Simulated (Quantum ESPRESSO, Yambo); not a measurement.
# LiBr (Fm-3m): Bethe-Salpeter spectra with Yambo, part 4 of 4

Wanted: excitons and ε₂ of LiBr (Fm-3m).

Quantum ESPRESSO 7.5 and Yambo 5.3.0; PBE and many-body steps on it, plane waves. Known limits of the many-body steps: not at the basis limit; no spin-orbit coupling; coarse k mesh; bindings not settled in the k mesh.

So far. Step 16 (Triplet (no exchange term)): The lowest triplet lies at 7.266 eV; without spin-orbit coupling triplets are dark, so no spectrum is read. Step 17 (Empty states on the mesh, 10×10×10 mesh, 19 bands): On this mesh the gap is 4.934 eV.

**19. k mesh (10×10×10)**

This step: Bethe-Salpeter equation on PBE with a scissors shift, plane waves, norm-conserving pseudopotentials.

bse12.in

```
optics
bss
bse
em1s
dipoles
rim_cut
RandQpts= 1000000
RandGvec= 1 RL
Chimod= "HARTREE"
BSKmod= "SEX"
BSEmod= "resonant"
BSSmod= "d"
BSENGexx= 20 Ry
BSENGBlk= 4 Ry
% BSEQptR
 1 | 1 |
%
% BSEBands
 8 | 11 |
%
% BEnRange
 0 | 10 | eV
%
% BDmRange
 0.1 | 0.1 | eV
%
BEnSteps= 101
% BLongDir
 1 | 0 | 0 |
%
% BndsRnXs
 7 | 19 |
%
NGsBlkXs= 4 Ry
% LongDrXs
 1 | 1 | 1 |
%
% KfnQP_E
 2.896 | 1.0 | 1.0 |
%
WRbsWF
FFTGvecs= 34 Ry
```

Launch:

```console
> OMP_NUM_THREADS=1 mpirun -n 8 yambo -F bse12.in -J bse12 -C bse12 > bse12.log
```

The log of the run:

```text
 Yambo, version 5.3.0

 [02] CORE Variables Setup
 =========================

  [... cell, symmetries and grids as in the set-up ...]

  [02.05] Energies & Occupations
  ==============================

  [X] === General ===
  [X] Electronic Temperature                        :  0.000000  0.000000 [eV K]
  [X] Bosonic    Temperature                        :  0.000000  0.000000 [eV K]
  [X] Finite Temperature mode                       : no
  [X] El. density                                   :  0.48050E+24 [cm-3]
[...]
==========================================================

   [BSE] Exchange components :   459
   [BSE] Correlation components :    51   331

    [08.01.05.01] Screened interaction header I/O
    =============================================

    [08.01.05.02] Main kernel loop
    ==============================

    [08.01.05.03] Wave-Function Phases
    ==================================

    [BSE] WF phases found       :  77.75931 [o/o]

   [08.01.06] BSE solver(s) @q1
   ============================

   [SLK-Digonalization]  Pools        :  2
   [SLK-Digonalization]  BLACS grid   :  2  2

   [08.01.07] Diago Solver @q1
   ===========================

 [11] Game Over & Game summary
```

Hardware: 8 MPI ranks of AMD EPYC 9B14 (Zen 4), shared host.

This step gave:

```yaml
transitions_in_the_window: 3000
direct_gap_of_the_transition_levels: 7.834 eV
lowest_state: 7.366 eV
first_strong_exciton_over_a_fiftieth_of_the_strongest_listed: 7.366 eV
binding_of_the_lowest_state_below_the_direct_gap: 0.4680 eV
coulomb_term_of_one_mesh_cell: 0.3778 eV
```

The binding is 1.2 times the screened Coulomb term of one mesh cell (0.38 eV), so it is not shown settled.

The lowest state lies at 7.366 eV, 0.468 eV under the direct gap.

**20. Triplet (no exchange term)**

bse13.in, as its differences from bse12.in of step 19:

```diff
@@ -12,3 +12,3 @@
 BSSmod= "d"
-BSENGexx= 20 Ry
+BSENGexx= 1 RL
 BSENGBlk= 4 Ry
```

Launch:

```console
> OMP_NUM_THREADS=1 mpirun -n 8 yambo -F bse13.in -J bse13,bse12_W -C bse13 > bse13.log
```

The log of the run:

```text
 Yambo, version 5.3.0

 [02] CORE Variables Setup
 =========================

  [... cell, symmetries and grids as in the set-up ...]

  [02.05] Energies & Occupations
  ==============================

  [X] === General ===
  [X] Electronic Temperature                        :  0.000000  0.000000 [eV K]
  [X] Bosonic    Temperature                        :  0.000000  0.000000 [eV K]
  [X] Finite Temperature mode                       : no
  [X] El. density                                   :  0.48050E+24 [cm-3]
[...]
=========================================

  [WARNING] [r,Vnl^pseudo] included in position and velocity dipoles.

  [WARNING] In case H contains other non local terms, these are neglected

 [07] Static Dielectric Matrix
 =============================

    [08.01.05.02] Main kernel loop
    ==============================

    [08.01.05.03] Wave-Function Phases
    ==================================

    [BSE] WF phases found       :  77.75931 [o/o]

   [08.01.06] BSE solver(s) @q1
   ============================

   [SLK-Digonalization]  Pools        :  2
   [SLK-Digonalization]  BLACS grid   :  2  2

   [08.01.07] Diago Solver @q1
   ===========================

 [11] Game Over & Game summary
```

The lowest triplet lies at 7.301 eV; without spin-orbit coupling triplets are dark, so no spectrum is read.

**21. Empty states on the mesh, 12×12×12 mesh, 19 bands**

This step: Quantum ESPRESSO 7.5; DFT, PBE, plane waves, norm-conserving pseudopotentials.

pw.in

```
&control
  calculation = 'nscf'
  prefix = 'x'
  outdir = 'o'
  pseudo_dir = 'pseudo'
/
&system
  ibrav = 0
  nat = 2
  ntyp = 2
  ecutwfc = 76.0
  nbnd = 19
  force_symmorphic = .true.
/
&electrons
  conv_thr = 1e-9
  electron_maxstep = 80
  diago_full_acc = .true.
  diago_thr_init = 5e-6
/
ATOMIC_SPECIES
  Li 6.94 Li.upf
  Br 79.904 Br.upf
CELL_PARAMETERS angstrom
  0.0000000000 2.7506500000 2.7506500000
  2.7506500000 0.0000000000 2.7506500000
  2.7506500000 2.7506500000 0.0000000000
ATOMIC_POSITIONS crystal
  Li 0.0000000000 0.0000000000 0.0000000000
  Br 0.5000000000 0.5000000000 0.5000000000
K_POINTS automatic
  12 12 12 0 0 0
```

Launch:

```console
> OMP_NUM_THREADS=1 mpirun -n 8 pw.x -nk 4 -in pw.in > pw.out
```

The log of the run:

```text
[banner, memory and clock lines left out]
Program PWSCF v.7.5 starts

     Atomic positions and unit cell read from directory:
     o/x.save/

     Message from routine setup:
     using ibrav=0 with symmetry is DISCOURAGED, use correct ibrav instead

     bravais-lattice index     =            0
     lattice parameter (alat)  =       7.3510  a.u.
     unit-cell volume          =     280.8876 (a.u.)^3
     number of atoms/cell      =            2
     number of atomic types    =            2
     number of electrons       =        20.00
[...]
-55.1748 -55.1748 -55.1720 -55.1720 -55.1720 -40.6647  -9.7176   3.4059
     3.6687   3.6687   8.8928  13.7637  14.2095  14.2095  15.2531  15.2531
    16.1721  17.9947  17.9947

          k = 0.1179 0.1179-0.1179 (  3122 PWs)   bands (ev):

   -55.1748 -55.1748 -55.1720 -55.1720 -55.1720 -40.6645  -9.6375   2.7517
     3.6171   3.6171   9.4065  13.2713  13.6636  13.6636  15.2892  15.2892
    16.4360  19.6491  19.6491

          k = 0.1768 0.1768-0.1768 (  3134 PWs)   bands (ev):

     [... further k-points ...]

     highest occupied, lowest unoccupied level (ev):     3.6936    8.6263

     XML data file, pseudopotentials, collected wavefunctions
```

Elapsed: 3.2 s, on 8 MPI ranks; peak memory 0.42 GiB; 24 s of CPU time.

This step gave:

```
gap                                                           : 4.933 eV
k of the valence top                                          : 0, 0.0833, -0.0833
k of the conduction bottom                                    : 0, 0, 0
least direct gap                                              : 4.938 eV
k points computed                                             : 72
lowest point of the top converged band, above the valence top : 13.23 eV
```

On this mesh the gap is 4.933 eV.

**22. Conversion and set-up**

This step: Yambo 5.3.0; conversion and set-up on PBE, plane waves, norm-conserving pseudopotentials.

Launch:

```console
> (cd o/x.save; p2y > p2y.log; mv SAVE ../..); yambo > setup.log
```

The log of the run:

```text
 Yambo, version 5.3.0

 [02] CORE Variables Setup
 =========================

  [02.01] Unit cells
  ==================

  Cell kind             :  FCC
  Atoms in the cell     :  Li  Br
  number of Li atoms    :  1
  number of Br atoms    :  1

  List of atomic masses
  Mass of Li    :  6.940000
  Mass of Br    :  79.90400

  List of atomic coordinates    : [cc]
  Li1       :  0.000000  0.000000  0.000000  order 1
  Br1       :  5.197975  5.197975  5.197975  order 2

  Alat factors          :  5.197975  5.197975  5.197975 [a.u.]
  Direct lattice volume :  280.8876 [a.u.]
[...]
Q [ 2]         [rlu]:  0.25662E-17  0.25662E-17  0.83333E-01
 Q [ 3]         [rlu]: -0.25020E-16 -0.25020E-16  0.16667
[...]
Q [ 8]         [rlu]: -0.61707E-17  0.83333E-01  0.83333E-01
 Q [ 9]         [rlu]:  0.13678E-17  0.83333E-01  0.16667
 Q [10]         [rlu]: -0.25020E-16  0.83333E-01  0.25000
     [... 38 further rows ...]
 Q [49]         [rlu]:  0.083333  0.250000  0.333333
 Q [50]         [rlu]:  0.083333  0.250000  0.416667

 Remaining 22 points informations can be written running with -fatlog

  [03.01] X indexes
  =================

   [03.01.01] Sigma indexes
   ========================

 [06] Game Over & Game summary
```

**23. k mesh (12×12×12)**

This step: Bethe-Salpeter equation on PBE with a scissors shift, plane waves, norm-conserving pseudopotentials.

bse15.in, as its differences from bse13.in of step 20:

```diff
@@ -12,3 +12,3 @@
 BSSmod= "d"
-BSENGexx= 1 RL
+BSENGexx= 20 Ry
 BSENGBlk= 4 Ry
```

Launch:

```console
> OMP_NUM_THREADS=1 mpirun -n 8 yambo -F bse15.in -J bse15 -C bse15 > bse15.log
```

The log of the run:

```text
 Yambo, version 5.3.0

 [02] CORE Variables Setup
 =========================

  [... cell, symmetries and grids as in the set-up ...]

  [02.05] Energies & Occupations
  ==============================

  [X] === General ===
  [X] Electronic Temperature                        :  0.000000  0.000000 [eV K]
  [X] Bosonic    Temperature                        :  0.000000  0.000000 [eV K]
  [X] Finite Temperature mode                       : no
  [X] El. density                                   :  0.48050E+24 [cm-3]
[...]
==========================================================

   [BSE] Exchange components :   459
   [BSE] Correlation components :    51   331

    [08.01.05.01] Screened interaction header I/O
    =============================================

    [08.01.05.02] Main kernel loop
    ==============================

    [08.01.05.03] Wave-Function Phases
    ==================================

    [BSE] WF phases found       :  81.04022 [o/o]

   [08.01.06] BSE solver(s) @q1
   ============================

   [SLK-Digonalization]  Pools        :  2
   [SLK-Digonalization]  BLACS grid   :  2  2

   [08.01.07] Diago Solver @q1
   ===========================

 [11] Game Over & Game summary
```

This step gave:

```yaml
transitions_in_the_window: 5184
direct_gap_of_the_transition_levels: 7.834 eV
lowest_state: 7.381 eV
first_strong_exciton_over_a_fiftieth_of_the_strongest_listed: 7.381 eV
binding_of_the_lowest_state_below_the_direct_gap: 0.4531 eV
coulomb_term_of_one_mesh_cell: 0.3149 eV
```

The binding is 1.4 times the screened Coulomb term of one mesh cell (0.31 eV), so it is not shown settled.

The lowest state lies at 7.381 eV, 0.453 eV under the direct gap.

The ε₂ has structure finer than the step of the table below, so its rows give means over 0.25 eV, whole bins alone (the curve runs from 0 to 10 eV). Peaks (eV: height): BSE 7.400: 11.6, 8.000: 8.44, 9.300: 4.94; no electron-hole interaction 9.300: 5.42, 9.800: 6.48.

Field along x; broadening 0.1 eV; transition window only. Limits: finite bands, cutoff and mesh; no spin-orbit coupling; exciton not shown settled in the k mesh. ε₂ against photon energy; means over each step:

| photon energy (eV) | BSE | no electron-hole interaction |
| --- | --- | --- |
| 0.25 | 0.00746 | 0.00510 |
| 0.50 | 0.00795 | 0.00538 |
| 0.75 | 0.00850 | 0.00567 |
| 1.00 | 0.00910 | 0.00600 |
| 1.25 | 0.00977 | 0.00635 |
| 1.50 | 0.0105 | 0.00673 |
| 1.75 | 0.0114 | 0.00715 |
| 2.00 | 0.0123 | 0.00761 |
| 2.25 | 0.0134 | 0.00811 |
| 2.50 | 0.0146 | 0.00867 |
| 2.75 | 0.0160 | 0.00929 |
| 3.00 | 0.0176 | 0.00998 |
| 3.25 | 0.0195 | 0.0108 |
| 3.50 | 0.0217 | 0.0116 |
| 3.75 | 0.0244 | 0.0126 |
| 4.00 | 0.0275 | 0.0137 |
| 4.25 | 0.0314 | 0.0150 |
| 4.50 | 0.0361 | 0.0164 |
| 4.75 | 0.0421 | 0.0181 |
| 5.00 | 0.0498 | 0.0201 |
| 5.25 | 0.0599 | 0.0224 |
| 5.50 | 0.0736 | 0.0252 |
| 5.75 | 0.0931 | 0.0285 |
| 6.00 | 0.122 | 0.0327 |
| 6.25 | 0.170 | 0.0378 |
| 6.50 | 0.257 | 0.0445 |
| 6.75 | 0.449 | 0.0533 |
| 7.00 | 1.12 | 0.0656 |
| 7.25 | 5.56 | 0.0843 |
| 7.50 | 7.60 | 0.119 |
| 7.75 | 5.50 | 0.222 |
| 8.00 | 7.55 | 0.467 |
| 8.25 | 5.09 | 0.795 |
| 8.50 | 2.50 | 1.12 |
| 8.75 | 2.18 | 2.11 |
| 9.00 | 2.31 | 3.41 |
| 9.25 | 4.23 | 4.89 |
| 9.50 | 3.58 | 4.31 |
| 9.75 | 2.35 | 5.23 |

**24. Triplet (no exchange term)**

bse16.in, as its differences from bse15.in of step 23:

```diff
@@ -12,3 +12,3 @@
 BSSmod= "d"
-BSENGexx= 20 Ry
+BSENGexx= 1 RL
 BSENGBlk= 4 Ry
```

Launch:

```console
> OMP_NUM_THREADS=1 mpirun -n 8 yambo -F bse16.in -J bse16,bse15_W -C bse16 > bse16.log
```

The log of the run:

```text
 Yambo, version 5.3.0

 [02] CORE Variables Setup
 =========================

  [... cell, symmetries and grids as in the set-up ...]

  [02.05] Energies & Occupations
  ==============================

  [X] === General ===
  [X] Electronic Temperature                        :  0.000000  0.000000 [eV K]
  [X] Bosonic    Temperature                        :  0.000000  0.000000 [eV K]
  [X] Finite Temperature mode                       : no
  [X] El. density                                   :  0.48050E+24 [cm-3]
[...]
=========================================

  [WARNING] [r,Vnl^pseudo] included in position and velocity dipoles.

  [WARNING] In case H contains other non local terms, these are neglected

 [07] Static Dielectric Matrix
 =============================

    [08.01.05.02] Main kernel loop
    ==============================

    [08.01.05.03] Wave-Function Phases
    ==================================

    [BSE] WF phases found       :  81.04022 [o/o]

   [08.01.06] BSE solver(s) @q1
   ============================

   [SLK-Digonalization]  Pools        :  2
   [SLK-Digonalization]  BLACS grid   :  2  2

   [08.01.07] Diago Solver @q1
   ===========================

 [11] Game Over & Game summary
```

The lowest triplet lies at 7.307 eV; without spin-orbit coupling triplets are dark, so no spectrum is read.

**25. Spectrum in a wider window**

bse17.in

```
optics
bss
bse
em1s
dipoles
rim_cut
RandQpts= 1000000
RandGvec= 1 RL
Chimod= "HARTREE"
BSKmod= "SEX"
BSEmod= "resonant"
BSSmod= "h"
BSENGexx= 20 Ry
BSENGBlk= 4 Ry
% BSEQptR
 1 | 1 |
%
% BSEBands
 8 | 14 |
%
% BEnRange
 0 | 13 | eV
%
% BDmRange
 0.1 | 0.1 | eV
%
BEnSteps= 131
% BLongDir
 1 | 0 | 0 |
%
% BndsRnXs
 7 | 19 |
%
NGsBlkXs= 4 Ry
% LongDrXs
 1 | 1 | 1 |
%
% KfnQP_E
 2.896 | 1.0 | 1.0 |
%
BSHayTrs= -0.02
FFTGvecs= 34 Ry
```

Launch:

```console
> OMP_NUM_THREADS=1 mpirun -n 8 yambo -F bse17.in -J bse17,bse15_W -C bse17 > bse17.log
```

The log of the run:

```text
 Yambo, version 5.3.0

 [02] CORE Variables Setup
 =========================

  [... cell, symmetries and grids as in the set-up ...]

  [02.05] Energies & Occupations
  ==============================

  [X] === General ===
  [X] Electronic Temperature                        :  0.000000  0.000000 [eV K]
  [X] Bosonic    Temperature                        :  0.000000  0.000000 [eV K]
  [X] Finite Temperature mode                       : no
  [X] El. density                                   :  0.48050E+24 [cm-3]
[...]
============================

   [08.01.07] Haydock Solver in the optics basis @q1 using the hermitian scheme
   ============================================================================

   Accuracy (requested)      : -0.020000 [o/o]

   [WARNING] [EPS_extend] Possible inaccuracy in the EPS prolungation

   [WARNING] [EPS_extend] Possible inaccuracy in the EPS prolungation

   [WARNING] [EPS_extend] Possible inaccuracy in the EPS prolungation

[...]
[WARNING] [EPS_extend] Possible inaccuracy in the EPS prolungation

   [WARNING] [EPS_extend] Possible inaccuracy in the EPS prolungation
   Iterations                :  123

 [11] Game Over & Game summary
```

This step gave:

| Item | Value |
| --- | --- |
| transitions in the window | 20736 |
| direct gap of the transition levels | 7.834 eV |

The program warns that the window of bands cuts a degenerate level, which breaks the symmetry of states and spectrum.

**26. The runs together**

| run | mesh | transitions | broadening (eV) | direct gap (eV) | lowest state (eV) | binding (eV) | mesh cell's term (eV) | tallest peak (eV) | height |
| --- | --- | --- | --- | --- | --- | --- | --- | --- | --- |
| excitons | 4×4×4 | 192 | 0.1 | 7.834 | 6.981 | 0.853 | 0.895 | 7.80 | 19.1 |
| triplet (no exchange term) | 4×4×4 | 192 | 0.1 | 7.834 | 6.926 | 0.908 | 0.895 | - | - |
| k mesh (6×6×6) | 6×6×6 | 648 | 0.1 | 7.834 | 7.209 | 0.625 | 0.626 | 7.80 | 17.1 |
| triplet (no exchange term) | 6×6×6 | 648 | 0.1 | 7.834 | 7.164 | 0.670 | 0.626 | - | - |
| k mesh (8×8×8) | 8×8×8 | 1536 | 0.1 | 7.834 | 7.320 | 0.514 | 0.472 | 7.70 | 12.8 |
| triplet (no exchange term) | 8×8×8 | 1536 | 0.1 | 7.834 | 7.266 | 0.568 | 0.472 | - | - |
| k mesh (10×10×10) | 10×10×10 | 3000 | 0.1 | 7.834 | 7.366 | 0.468 | 0.378 | 7.40 | 9.74 |
| triplet (no exchange term) | 10×10×10 | 3000 | 0.1 | 7.834 | 7.301 | 0.533 | 0.378 | - | - |
| k mesh (12×12×12) | 12×12×12 | 5184 | 0.1 | 7.834 | 7.381 | 0.453 | 0.315 | 7.40 | 11.6 |
| triplet (no exchange term) | 12×12×12 | 5184 | 0.1 | 7.834 | 7.307 | 0.527 | 0.315 | - | - |
| spectrum in a wider window | 12×12×12 | 20736 | 0.1 | 7.834 | - | - | - | 7.40 | 14.9 |

**27. What came out**

| Quantity | Value |
| --- | --- |
| excitons | lowest state 6.981 eV (not settled in the k mesh) |
| triplet (no exchange term) | lowest state 6.926 eV (not settled in the k mesh) |
| k mesh (6×6×6) | lowest state 7.209 eV (not settled in the k mesh) |
| triplet (no exchange term) | lowest state 7.164 eV (not settled in the k mesh) |
| k mesh (8×8×8) | lowest state 7.320 eV (not settled in the k mesh) |
| triplet (no exchange term) | lowest state 7.266 eV (not settled in the k mesh) |
| k mesh (10×10×10) | lowest state 7.366 eV (not settled in the k mesh) |
| triplet (no exchange term) | lowest state 7.301 eV (not settled in the k mesh) |
| k mesh (12×12×12) | lowest state 7.381 eV (not settled in the k mesh) |
| triplet (no exchange term) | lowest state 7.307 eV (not settled in the k mesh) |

In words: On the 4×4×4 mesh the lowest exciton lies at 6.981 eV, 0.853 eV below the direct gap; one cell of the mesh carries a screened Coulomb term of 0.89 eV, so this binding is not shown settled. Between the two densest meshes the binding falls by 0.24 of the fall in the mesh cell's term (the screened Coulomb energy of a charge repeated on the supercell that the mesh stands for), so it has nearly stopped following the mesh. Triplet (no exchange term), against «excitons (4×4×4)»: the lowest state moves by −0.054 eV (keys changed: BSENGexx). Triplets are dark. k mesh (6×6×6), against «excitons (4×4×4)»: the lowest state moves by +0.229 eV. Triplet (no exchange term), against «k mesh (6×6×6)»: the lowest state moves by −0.045 eV (keys changed: BSENGexx). Triplets are dark. k mesh (8×8×8), against «k mesh (6×6×6)»: the lowest state moves by +0.111 eV. Triplet (no exchange term), against «k mesh (8×8×8)»: the lowest state moves by −0.054 eV (keys changed: BSENGexx). Triplets are dark. k mesh (10×10×10), against «k mesh (8×8×8)»: the lowest state moves by +0.046 eV. Triplet (no exchange term), against «k mesh (10×10×10)»: the lowest state moves by −0.065 eV (keys changed: BSENGexx). Triplets are dark. k mesh (12×12×12), against «k mesh (10×10×10)»: the lowest state moves by +0.015 eV. Triplet (no exchange term), against «k mesh (12×12×12)»: the lowest state moves by −0.074 eV (keys changed: BSENGexx). Triplets are dark. A rigid shift treats all transitions alike. In the G0W0 table the openings from the upper filled bands to the empty bands at the same k run from +2.90 to +3.51 eV (median +3.20), where the shift is +2.90 eV, so peaks stand off by such differences. Lines within a few meV of each other can be one level split by numerical noise, or distinct levels. Screening is static and electronic alone, and only transitions inside the band window count. The 4×4×4 mesh is coarse for this cell, which bears on the long-range parts of exchange and screening. The many-body steps are scalar-relativistic: spin-orbit coupling is not in them.

[Paths, hosts, dates, memory and timing lines, banners, echoed tables and standing remarks are left out of the program output.]

[Logs are printed without paths, hosts, clocks, repeated set-up lines and the standing remarks that a program may print on its own settings, such as how far it seeks lower states.]

[Runs of the session that timed out or met a known fault of the program may be left out.]

[Hosts, paths, dates, database ids (printed as entryN), source tags and the programs' standing remarks are cut or masked in the printed files.]
